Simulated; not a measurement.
# LaCoO3 (Pm-3m): phonons and vibrational spectra

The cell of LaCoO3 (Pm-3m) is at rest. What are its phonons? After the zone centre comes a 2×2×2 q mesh on a 12×12×12 k mesh.

Method: DFT PBEsol, scalar-relativistic, plane waves, PAW; PAW set soft_1.

## Step 1: Starting point

It takes space group Pm-3m (No. 221, cubic). The conventional cell has a = 3.763 Å, b = 3.763 Å, c = 3.763 Å, α = 90.00°, β = 90.00°, γ = 90.00°. Nearest to La lie 12 O at 2.66 Å. Co has 6 O at 1.88 Å nearest. Nearest to O lie 2 Co at 1.88 Å and 4 La at 2.66 Å. Farther neighbours and most contacts between anions are not listed.

## Step 2: Zone-centre response

The cell comes from relaxations at this level that are not shown. The zone centre comes first: it holds the modes that light can see, as far as symmetry allows. No field response is asked, since the mesh shows no gap.

File input.yaml:

```yaml
crystal:
  lattice:
    - [3.7631097361, 0.0, 0.0]
    - [0.0, 3.7631097361, 0.0]
    - [0.0, 0.0, 3.7631097361]
  atoms:
    - { symbol: La, position: [0.0, 0.0, 0.0] }
    - { symbol: Co, position: [0.5, 0.5, 0.5] }
    - { symbol: O, position: [0.5, 0.5, 0.0] }
    - { symbol: O, position: [0.0, 0.5, 0.5] }
    - { symbol: O, position: [0.5, 0.0, 0.5] }
kpoints:
  mp_grid: { grid: [12, 12, 12] }
hamiltonian:
  xc: pbesol
  pseudopotentials: { kind: paw, paw: { folder: soft_1 }, xc_functional: pbe }
scf:
  occupations: { method: methfessel_paxton, width: 0.2 }
output:
  eigenvalues: true
phonons:
  method: dfpt
```

The run is started by

```bash
$ dft run input.yaml --threads 4 --pin off --max-ram 10240MiB --backend cpu --events-out ev --progress --plain --runs-dir out
```

Numbers of over 12 decimals in the logs are rounded to 6 here.

Log:

```text
zone centre: on kpoints.mp_grid the ground state, and the responses unless they are solved on pairs of k-points, stand on 343 of the mesh's 1728 k-points, reduced under 8 symmetry operations, with k and −k counted as one. Each operation leaves every solved displacement unchanged or reverses it
Engine: dft, x86_64-unknown-linux-gnu
Pseudopotentials: kind: paw
Pseudopotential: La, paw, valence charge 11, recommended cutoff 420 eV (normal), soft_1/La.paw
Pseudopotential: Co, paw, valence charge 17, recommended cutoff 420 eV (normal), soft_1/Co.paw
Pseudopotential: O, paw, valence charge 6, recommended cutoff 420 eV (normal), soft_1/O.paw
Functional definition: PBEsol
  exchange = pbesol_x
  correlation = pbesol_c
Crystal: 5 atoms, lattice volume = 53.289 Å³
Basis set: ecut = 420 eV, 1021 PW (Γ), exchange–correlation on 54×54×54 points (8 copies of the dense FFT grid, shifted against one another)
Bands: 28, of which v1, the nominal top of the filled ones, is band 23 counted from 1 (22 counted from 0)
Symmetry: 48 space group operations
k-points: 343 of 1728 (irreducible under 8 space group operations)
Non-local potential: La, projectors of the file, l = 0: 3, l = 1: 2, l = 2: 2, l = 3: 3
Non-local potential: Co, projectors of the file, l = 0: 3, l = 1: 2, l = 2: 3, l = 3: 1
Non-local potential: O, projectors of the file, l = 0: 2, l = 1: 2, l = 2: 1
PAW form: soft (Blöchl's): semilocal exchange-correlation on the pseudo side does not see the compensation charge
PAW frozen core: La, regenerated for the run's functional, and the local potential with it (the file was generated under x = pbe(κ = 0.804, μ = 0.219515), c = pbe(β = 0.066725))
PAW frozen core: Co, regenerated for the run's functional, and the local potential with it (the file was generated under x = pbe(κ = 0.804, μ = 0.219515), c = pbe(β = 0.066725))
PAW frozen core: O, regenerated for the run's functional, and the local potential with it (the file was generated under x = pbe(κ = 0.804, μ = 0.219515), c = pbe(β = 0.066725))
PAW one-centre angular grid: La, 590 points (default); XC on 64 Gauss nodes
PAW one-centre angular grid: Co, 590 points (default); XC on 64 Gauss nodes
PAW one-centre angular grid: O, 110 points (default); XC on 64 Gauss nodes
Initial density: superposition of atomic densities (chi_scale 0.1, normalization cell, long waves kept (reshape's long-wave potential 0.00 eV rms))
Initial wavefunctions: pseudopotential atomic-orbital guess
Functional: x = pbesol(κ = 0.804, μ = 0.123457), c = pbesol(β = 0.046)
SCF iter   1: F=—  HF=-12942.210777 eV  |F-HF|=—  |Δ(HF+E_count)|=         —  Δρ=1.90e-1  dr2=1.41e1  ethr=3.10e-3  ⟨swp⟩=4.3  Hψ=34571  notcnv=0
preconditioner: auto → Kerker (q_TF=auto, 2.662 Å⁻¹)  [metal: Δε(μ)=0.005 eV  Ē_g=9.593 eV  σ=0.200 eV  W_gap=0.02  n_scr=18 (ndim 8)  ℏωp=30.5 eV  f_vac=0.000  D(μ)=5.33/eV (n_scr^D=80)]
SCF iter   2: F=—  HF=-12941.083983 eV  |F-HF|=—  |Δ(HF+E_count)|=    1.13e0  S|Δr|=    0.00e0  Δρ=9.10e-2  dr2=3.36e0  ethr=3.10e-3  ⟨swp⟩=2.2  Hψ=18059  notcnv=0  defer=108
SCF iter   3: F=—  HF=-12940.751214 eV  |F-HF|=—  |Δ(HF+E_count)|=   3.33e-1  S|Δr|=    0.00e0  Δρ=1.91e-2  dr2=2.17e-1  ethr=3.10e-3  ⟨swp⟩=2.3  Hψ=13638  notcnv=0  defer=99
SCF iter   4: F=—  HF=-12940.725478 eV  |F-HF|=—  |Δ(HF+E_count)|=   2.57e-2  S|Δr|=    0.00e0  Δρ=5.41e-3  dr2=2.24e-2  ethr=4.72e-4  ⟨swp⟩=2.0  Hψ=12666  notcnv=0  defer=86
SCF iter   5: F=—  HF=-12940.723335 eV  |F-HF|=—  |Δ(HF+E_count)|=   2.14e-3  S|Δr|=    0.00e0  Δρ=2.74e-3  dr2=1.94e-3  ethr=4.87e-5  ⟨swp⟩=2.7  Hψ=16491  notcnv=0  defer=95
SCF iter   6: F=—  HF=-12940.722666 eV  |F-HF|=—  |Δ(HF+E_count)|=   6.70e-4  S|Δr|=    0.00e0  Δρ=6.35e-4  dr2=2.71e-4  ethr=4.21e-6  ⟨swp⟩=2.0  Hψ=17465  notcnv=0  defer=101
SCF iter   7: F=—  HF=-12940.722630 eV  |F-HF|=—  |Δ(HF+E_count)|=   3.54e-5  S|Δr|=    0.00e0  Δρ=1.82e-4  dr2=3.79e-5  ethr=5.89e-7  ⟨swp⟩=2.0  Hψ=12964  notcnv=0  defer=101
SCF iter   8: F=—  HF=-12940.722626 eV  |F-HF|=—  |Δ(HF+E_count)|=   3.67e-6  S|Δr|=    0.00e0  Δρ=4.74e-5  dr2=1.17e-6  ethr=8.24e-8  ⟨swp⟩=2.1  Hψ=14015  notcnv=0  defer=95
SCF iter   9: F=—  HF=-12940.722625 eV  |F-HF|=—  |Δ(HF+E_count)|=   1.58e-6  S|Δr|=    0.00e0  Δρ=1.07e-5  dr2=3.77e-8  ethr=2.55e-9  ⟨swp⟩=2.1  Hψ=15610  notcnv=0  defer=86
SCF iter  10: F=—  HF=-12940.722625 eV  |F-HF|=—  |Δ(HF+E_count)|=   2.26e-9  S|Δr|=    0.00e0  Δρ=1.65e-6  dr2=1.64e-9  ethr=8.19e-11  ⟨swp⟩=2.0  Hψ=15773  notcnv=0  defer=86
SCF iter  11: F=—  HF=-12940.722625 eV  |F-HF|=—  |Δ(HF+E_count)|=  2.62e-10  S|Δr|=    0.00e0  Δρ=3.93e-7  dr2=6.17e-11  ethr=3.56e-12  ⟨swp⟩=2.0  Hψ=15276  notcnv=0  defer=86
SCF iter  12: F=-12940.722625 eV  HF=-12940.722625 eV  |F-HF|=1.82e-12  |Δ(HF+E_count)|=  1.27e-11  S|Δr|=    0.00e0  Δρ=5.02e-8  dr2=1.25e-12  ethr=1.00e-12  ⟨swp⟩=7.7  Hψ=47506  notcnv=0
the search or the solves at the SCF's close seem to have found levels that the self-consistency loop had missed (the run counts 3). By its estimate they hold under 1e-12 electrons; where the run keeps them, the occupations were computed again with them
SCF 1 converged in 12 iterations: F = -12940.722625 eV  dr2 = 1.25e-12
  greatest PAW one-centre occupation: 1.000 electrons in one spin orbital (limit 2), on the Co atom at site 1 (counted from 0), in its partial waves of l = 1
DFPT response loops at Γ: preconditioner auto → Kerker (q_TF=auto, 2.662 Å⁻¹) (partly filled bands, converged f_vac=0.000); β = 1.00, the filter's whole step (`scf.mixing.beta` (0.50) is not read by the response loops under this deck's `scf.mixing.preconditioner`; to damp them name `kerker` or `kerker_dos`, under which they read `scf.mixing.beta`, and type it under 1.00, their step now; both keys bind the ground state too); Broyden in place of MSR1
SCF converged after 12 iterations
Stability not checked: this state was not tested for a lower state beside it, because cold or Methfessel-Paxton smearing, or corrected tetrahedra, fill the levels in a way that the test cannot read (fill_not_monotonic; see scf.lower_state_search)
Free energy (F): -12940.722625 eV
Harris-Foulkes:  -12940.722625 eV  (|F-HF|=1.82e-12)
Internal energy: -12940.732787 eV  (E = F + TS)
E sigma→0 (E₀):  -12940.725165 eV
Entropy (-TS):   0.010162 eV (2.032 meV/atom)
Fermi energy:    14.502668 eV
Step filling:    the computed levels leave a gap of 0.0133 eV = 0.1 smearing widths at the electron count; against every level under it full and every level over it empty, smearing changes F+E_penalty+E_count by +4.749 meV and its σ→0 estimate by +2.209 meV
--- Per-component energies (eV) ---
  E_band       = -219.725408
  E_kinetic    = 984.732343
  E_local      = -4694.203628  (includes V_loc(G=0)·N_el)
  E_nonlocal   = 683.701651
  E_hartree    = 2049.060317
  E_xc         = -447.742642
  E_vxc        = -538.231796  (∫ρ·V_xc dr)
  E_paw        = -7336.536194  (= ΣΔE_a)
  E_vpaw       = -753.846771  (= ΣTr[D̂ρ^β])
  E_aug_tail   = 0.002207  (compensation charges beyond the density's cutoff)
  E_ewald      = -4180.210161
  E_core_change = 0.463320  (= ΣΔE_core)
  E_smearing   = 0.010162  (= −TS)
  E_closure    = 0.000000  (closes the sum)
  Σ components = -12940.722625   (vs F -12940.722625, Δ=0.00e0)
--- Band table (eV; the first three rows and the last of 343) ---
  k-point 0: bands = [... 19 lower, 12.6496, 12.8774, 12.8774, 12.8774, 13.9334, 13.9334, 16.7153, 16.7153, ... 1 higher]
  k-point 1: bands = [... 19 lower, 12.5826, 12.6537, 13.0712, 13.0712, 13.9367, 14.2574, 16.8277, 16.8629, ... 1 higher]
  k-point 2: bands = [... 19 lower, 12.4514, 12.6650, 13.4406, 13.4406, 13.9435, 14.7993, 17.1126, 17.2299, ... 1 higher]
  k-point 342: bands = [... 19 lower, 12.9145, 14.7908, 14.7908, 14.7908, 17.8713, 17.8713, 17.8713, 18.0739, ... 1 higher]
--- Phonons (Γ-DFPT): 4 representative perturbations + reference, on 343 of 1728 k-points (Σ response iterations 15) ---
  k mesh reduced under 8 symmetry operations, with k and −k counted as one. Each operation leaves every solved displacement unchanged or reverses it
  ASR residual: 3.930e-5 → 0.000e0 eV/Å²; symmetrization residual: 4.185e-6 eV/Å²
  ASR residual per site (eV/Å²): 1.64e-5 3.93e-5 1.46e-5 1.46e-5 1.46e-5
  Γ frequencies (cm⁻¹): 0.00 0.00 0.00 43.33 43.33 43.33 126.31 126.31 126.31 185.12 185.12 185.12 577.49 577.49 577.49
  non-analytic LO–TO correction: not included (Born effective charges unavailable; polar crystals: no LO–TO splitting at Γ)
```

Elapsed: 2.1 min, on 4 threads of Intel Xeon Platinum 8259CL at 2.50GHz (Skylake/Cascade Lake), shared host; peak memory 2.1 GiB; 7.7 min of CPU time.

The column dr2 measures how far the density is from self-consistency, as an energy; F and HF (Harris–Foulkes) agree once it is small.

This run has no spin polarisation, although Co can carry a moment.

This step gave:

```
volume per atom                                         : 10.66 Å³
gap on the k-mesh                                       : 0 eV
sum-rule residual before enforcement                    : 3.93e-5 eV/Å²
point group                                             : m-3m
highest optical mode at the zone centre (no LO-TO term) : 577.5 cm⁻¹
lowest optical zone-centre mode                         : 43.33 cm⁻¹
```

Patterns of degenerate modes are one choice out of their space. The modes at Γ (shares of kinetic energy by element, %):

| mode | frequency (cm⁻¹) | symmetry | La % | Co % | O % |
| --- | --- | --- | --- | --- | --- |
| 1 | 0.0 | acoustic | 57 | 24 | 20 |
| 2 | 0.0 | acoustic | 57 | 24 | 20 |
| 3 | 0.0 | acoustic | 57 | 24 | 20 |
| 4 | 43.3 | T2u | 0 | 0 | 100 |
| 5 | 43.3 | T2u | 0 | 0 | 100 |
| 6 | 43.3 | T2u | 0 | 0 | 100 |
| 7 | 126.3 | T1u | 37 | 8 | 55 |
| 8 | 126.3 | T1u | 37 | 8 | 55 |
| 9 | 126.3 | T1u | 37 | 8 | 55 |
| 10 | 185.1 | T1u | 7 | 59 | 35 |
| 11 | 185.1 | T1u | 7 | 59 | 35 |
| 12 | 185.1 | T1u | 7 | 59 | 35 |
| 13 | 577.5 | T1u | 0 | 9 | 91 |
| 14 | 577.5 | T1u | 0 | 9 | 91 |
| 15 | 577.5 | T1u | 0 | 9 | 91 |

Displacements in mode 5 (43.3 cm⁻¹), the largest set to 1:
```
La1  0.00  0.00  0.00
Co2  0.00  0.00  0.00
O3  -0.12  0.03  0.00
O4   0.00 -0.03 -1.00
O5   0.12  0.00  1.00
```

Displacements in mode 11 (185.1 cm⁻¹), the largest set to 1:
```
La1  0.02 -0.04 -0.21
Co2 -0.09  0.18  0.98
O3   0.10 -0.18  0.26
O4  -0.02 -0.18 -1.00
O5   0.10  0.05 -1.00
```

Before it was imposed, the acoustic sum rule was missed by 3.9e-5 eV/Å². Small misses are needed for a sound result but don't prove that mesh and cutoff are converged. The lowest optical mode is real, 43.3 cm⁻¹.

## Step 3: The dispersion

Stability and thermal properties need the whole zone. Linear response on a 2×2×2 q mesh gives force constants as far as a supercell of that size would.

input.yaml, as its differences from that of step 2:

```diff
@@ -22 +22,8 @@
   method: dfpt
+  qmesh: [2, 2, 2]
+  temperatures: { t_max: 1000, t_step: 50 }
+  qpath:
+    path:
+      - [[0.0, 0.0, 0.0], [0.0, 0.5, 0.0], [0.5, 0.5, 0.0], [0.0, 0.0, 0.0], [0.5, 0.5, 0.5], [0.0, 0.5, 0.0]]
+      - [[0.5, 0.5, 0.5], [0.5, 0.5, 0.0]]
+    npoints: 10
```

Log:

```text
[...]
Crystal: 5 atoms, lattice volume = 53.289 Å³
Basis set: ecut = 420 eV, 1021 PW (Γ), exchange–correlation on 54×54×54 points (8 copies of the dense FFT grid, shifted against one another)
Bands: 28, of which v1, the nominal top of the filled ones, is band 23 counted from 1 (22 counted from 0)
Symmetry: 48 space group operations
k-points: 84 of 1728
[...]
SCF iter   1: F=—  HF=-12942.210798 eV  |F-HF|=—  |Δ(HF+E_count)|=         —  Δρ=1.90e-1  dr2=1.41e1  ethr=3.10e-3  ⟨swp⟩=4.2  Hψ=8442  notcnv=0
[...]
SCF iter  12: F=-12940.722625 eV  HF=-12940.722625 eV  |F-HF|=3.64e-12  |Δ(HF+E_count)|=  9.09e-12  S|Δr|=    0.00e0  Δρ=5.03e-8  dr2=1.25e-12  ethr=1.00e-12  ⟨swp⟩=7.9  Hψ=11698  notcnv=0
[...]
SCF 1 converged in 12 iterations: F = -12940.722625 eV  dr2 = 1.25e-12
[...]
iter 1 solved again at ethr=4.49e-8 eV; its pass at ethr=3.10e-3 eV (dr2=2.07e-5 eV) is discarded
SCF iter   1: F=—  HF=-12940.722625 eV  |F-HF|=—  |Δ(HF+E_count)|=         —  Δρ=6.22e-7  dr2=1.55e-10  ethr=4.49e-8  ⟨swp⟩=3.4  Hψ=15629  notcnv=0
eigensolver tolerance schedule: the retry pair's looser diagonalisation over-reported the residual by 133585.09 of it (diagonalisation noise at an unbounded share of the residual, at the tolerance the schedule requests for it); recorded, not acted on — ethr = c·dr2/N_el stays at c = 1.0e-1
[...]
SCF iter   2: F=—  HF=-12940.722625 eV  |F-HF|=—  |Δ(HF+E_count)|=   4.33e-7  S|Δr|=    0.00e0  Δρ=3.76e-7  dr2=4.49e-11  ethr=1.00e-12  ⟨swp⟩=3.8  Hψ=6771  notcnv=0
[...]
SCF iter   4: F=-12940.722625 eV  HF=-12940.722625 eV  |F-HF|=1.82e-12  |Δ(HF+E_count)|=  3.64e-12  S|Δr|=    0.00e0  Δρ=8.57e-8  dr2=2.48e-12  ethr=1.00e-12  ⟨swp⟩=2.9  Hψ=5590  notcnv=0
SCF 2 converged in 4 iterations: F = -12940.722625 eV  dr2 = 2.48e-12
phonons: the bands overlap, so this run is a metal and interpolates without the dipole-dipole term. If the crystal is really an insulator or semiconductor, its LO-TO splitting is missing
NSCF: frozen V_eff on 84 k-points
[...]
DFPT response loops at q = (0, 0, 0) (fractional): preconditioner auto → Kerker (q_TF=auto, 2.662 Å⁻¹) (partly filled bands, converged f_vac=0.000); β = 1.00, the filter's whole step (`scf.mixing.beta` (0.50) is not read by the response loops under this deck's `scf.mixing.preconditioner`; to damp them name `kerker` or `kerker_dos`, under which they read `scf.mixing.beta`, and type it under 1.00, their step now; both keys bind the ground state too); Broyden in place of MSR1
[...]
SCF converged after 12 iterations
[...]
Free energy (F): -12940.722625 eV
[...]
Internal energy: -12940.732787 eV  (E = F + TS)
E sigma→0 (E₀):  -12940.725165 eV
Entropy (-TS):   0.010162 eV (2.032 meV/atom)
Fermi energy:    14.502668 eV
[...]
--- Band table (eV; the first three rows and the last of 84) ---
  k-point 0: bands = [... 19 lower, 12.6496, 12.8774, 12.8774, 12.8774, 13.9334, 13.9334, 16.7153, 16.7153, ... 1 higher]
  k-point 1: bands = [... 19 lower, 12.5826, 12.6537, 13.0712, 13.0712, 13.9367, 14.2574, 16.8277, 16.8629, ... 1 higher]
  k-point 2: bands = [... 19 lower, 12.4514, 12.6650, 13.4406, 13.4406, 13.9435, 14.7993, 17.1126, 17.2299, ... 1 higher]
  k-point 83: bands = [... 19 lower, 12.9145, 14.7908, 14.7908, 14.7908, 17.8713, 17.8713, 17.8713, 18.0739, ... 1 higher]
--- Phonons (Γ-DFPT): 4 representative perturbations + reference (Σ response iterations 15) ---
  ASR residual: 3.873e-5 → 0.000e0 eV/Å²; symmetrization residual: 3.700e-6 eV/Å²
  ASR residual per site (eV/Å²): 1.67e-5 3.87e-5 1.58e-5 1.58e-5 1.58e-5
[...]
--- Phonons (arbitrary-q DFPT): 4 irreducible q on the 2×2×2 mesh ---
  q = [0.0000, 0.0000, 0.0000] (star 1, of the zone-centre solve; hermiticity 4.39e-7, symmetrization 1.12e-12): -0.00 -0.00 0.00 43.33 43.33 43.33 126.31 126.31 126.31 185.12 185.12 185.12 577.49 577.49 577.49
  q = [0.0000, 0.0000, -0.5000] (star 3, 9 solved perturbations in 2646 linear systems a pass and spin channel, the states on 343 of 1728 k-point pairs; hermiticity 3.27e-7, symmetrization 1.40e-12): 86.43 86.43 131.19 131.19 152.89 152.89 167.49 177.04 214.56 214.56 277.06 353.29 571.60 571.60 656.23
[...]
sum rule: each row above includes the acoustic sum rule's correction from the zone centre's row sums; it moved no ω² by more than (0.52 cm⁻¹)²
  mesh force constants: q→R imaginary residual 1.13e-17; ASR residual 3.873e-5 → 0.000e0 eV/Å²; symmetrization residual 1.421e-14 eV/Å²
  interpolated dispersion: 62 rows × 15 modes
  density of states and harmonic sums: on the 16×16×16 q-mesh, interpolated from the force constants of a 2×2×2 supercell (no non-analytic term)
  largest difference from the sums on the solved wave vectors: F 8.32e-2 eV, S 1.14e-4 and C_V 3.83e-5 eV/K
  zero-point energy: 0.242902 eV/cell   skipped modes (ω ≤ 0): 244, of them read as no rigid motion or as one in doubt: 241 (1.480e0 modes/cell left out, lowest -222.95 cm⁻¹)   left out of the sums: 9.87e-2 of the cell's modes: C_V's classical limit lies that fraction below 3 k_B per atom; for a crystal, a wire or a layer, F and S can be off by more, and a phonons.interpolated_qmesh denser along its periods is the remedy for the sampling
```

Elapsed: 9.3 min, on 4 threads; peak memory 1.9 GiB; 35 min of CPU time.

Numbers from this step:

- sum-rule residual before enforcement: 3.87e-5 eV/Å²
- lowest frequency on the path: -223.0 cm⁻¹
- highest frequency on the path or at a solved wavevector: 710.5 cm⁻¹
- lowest mode on the q mesh (acoustic modes at Γ apart): -222.9 cm⁻¹

Frequencies (cm⁻¹) solved at each irreducible wavevector; negative means imaginary. Frequencies by wavevector, by row:

| q in reciprocal lattice units | star | mode 1 | mode 2 | mode 3 | mode 4 | mode 13 | mode 14 | mode 15 |
| --- | --- | --- | --- | --- | --- | --- | --- | --- |
| 0 0 0 | 1 | 0 | 0 | 0 | 43.3 | 577.5 | 577.5 | 577.5 |
| 0 0 -0.5 | 3 | 86.4 | 86.4 | 131.2 | 131.2 | 571.6 | 571.6 | 656.2 |
| 0 -0.5 -0.5 | 3 | -196.6 | 67.5 | 67.5 | 81 | 563.5 | 632.1 | 684 |
| -0.5 -0.5 -0.5 | 1 | -222.9 | -222.9 | -222.9 | 115.3 | 627.3 | 627.3 | 710.5 |

[end of part 1 of 2]

[Logs are printed without paths, hosts, clocks, repeated set-up lines and the standing remarks that a program may print on its own settings, such as how far it seeks lower states.]

[Hosts, paths, dates, database ids (printed as entryN), source tags and the programs' standing remarks are cut or masked in the printed files.]
